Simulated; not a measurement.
# Direct or indirect: SnSeS sheet (P3m1)

```xyz
3
Lattice="3.7849 0.0000 0.0000 -1.8924 3.2778 0.0000 0.0000 0.0000 29.3539" Properties=species:S:1:pos:R:3 pbc="T T T"
Sn    0.0000    0.0000    9.3667
Se    1.8924    1.0926   10.9815
S     0.0000    2.1852    7.9086
```

Method: PBE, independent particles, without spin-orbit coupling, line width 0.1 eV (Gaussian). The band structure gives a fundamental gap of 0.97 eV. The spectrum of vertical transitions near the edge:

```
E (eV)  absorbance (%), E ∥ xy
  0.48                    0.00
  0.60                    0.00
  0.72                    0.00
  0.84                    0.00
  0.96                    0.00
  1.08                    0.00
  1.20                    0.01
  1.32                    0.17
  1.44                    0.58
  1.56                    0.82
  1.68                    1.40
  1.80                    1.91
  1.92                    2.02
  2.04                    2.05
  2.16                    2.07
  2.28                    2.15
  2.40                    2.18
  2.52                    3.10
  2.64                    4.80
```

Problem. Is the gap direct or indirect, and about where do vertical transitions set in?

Solution. Indirect, by the band path, whose least direct gap is 1.37 eV. The curves fit this: they stay near zero above 0.97 eV and rise only from about 1.4 eV, though a forbidden direct transition would look alike. Lines are broadened by 0.1 eV, which spreads the edge, and phonons, which would give weak absorption from the fundamental gap up, are left out.

Cells made by substitution are models, which may or may not match a known phase.

Wall times of the underlying runs (PBE, SnSeS, 3 atoms, cutoff 420 eV), all on 4 threads of Arm Neoverse V2, shared host:

| run | k-mesh | dense mesh | wall time |
| --- | --- | --- | --- |
| cell relaxation | 8×8×1 | – | 16 s |
| SCF and bands | 7×7×1 | – | 8.4 s |
| SCF and optical response | 7×7×1 | 18×18×1 | 86 s |

[Logs are printed without paths, hosts, clocks, repeated set-up lines and the standing remarks that a program may print on its own settings, such as how far it seeks lower states.]
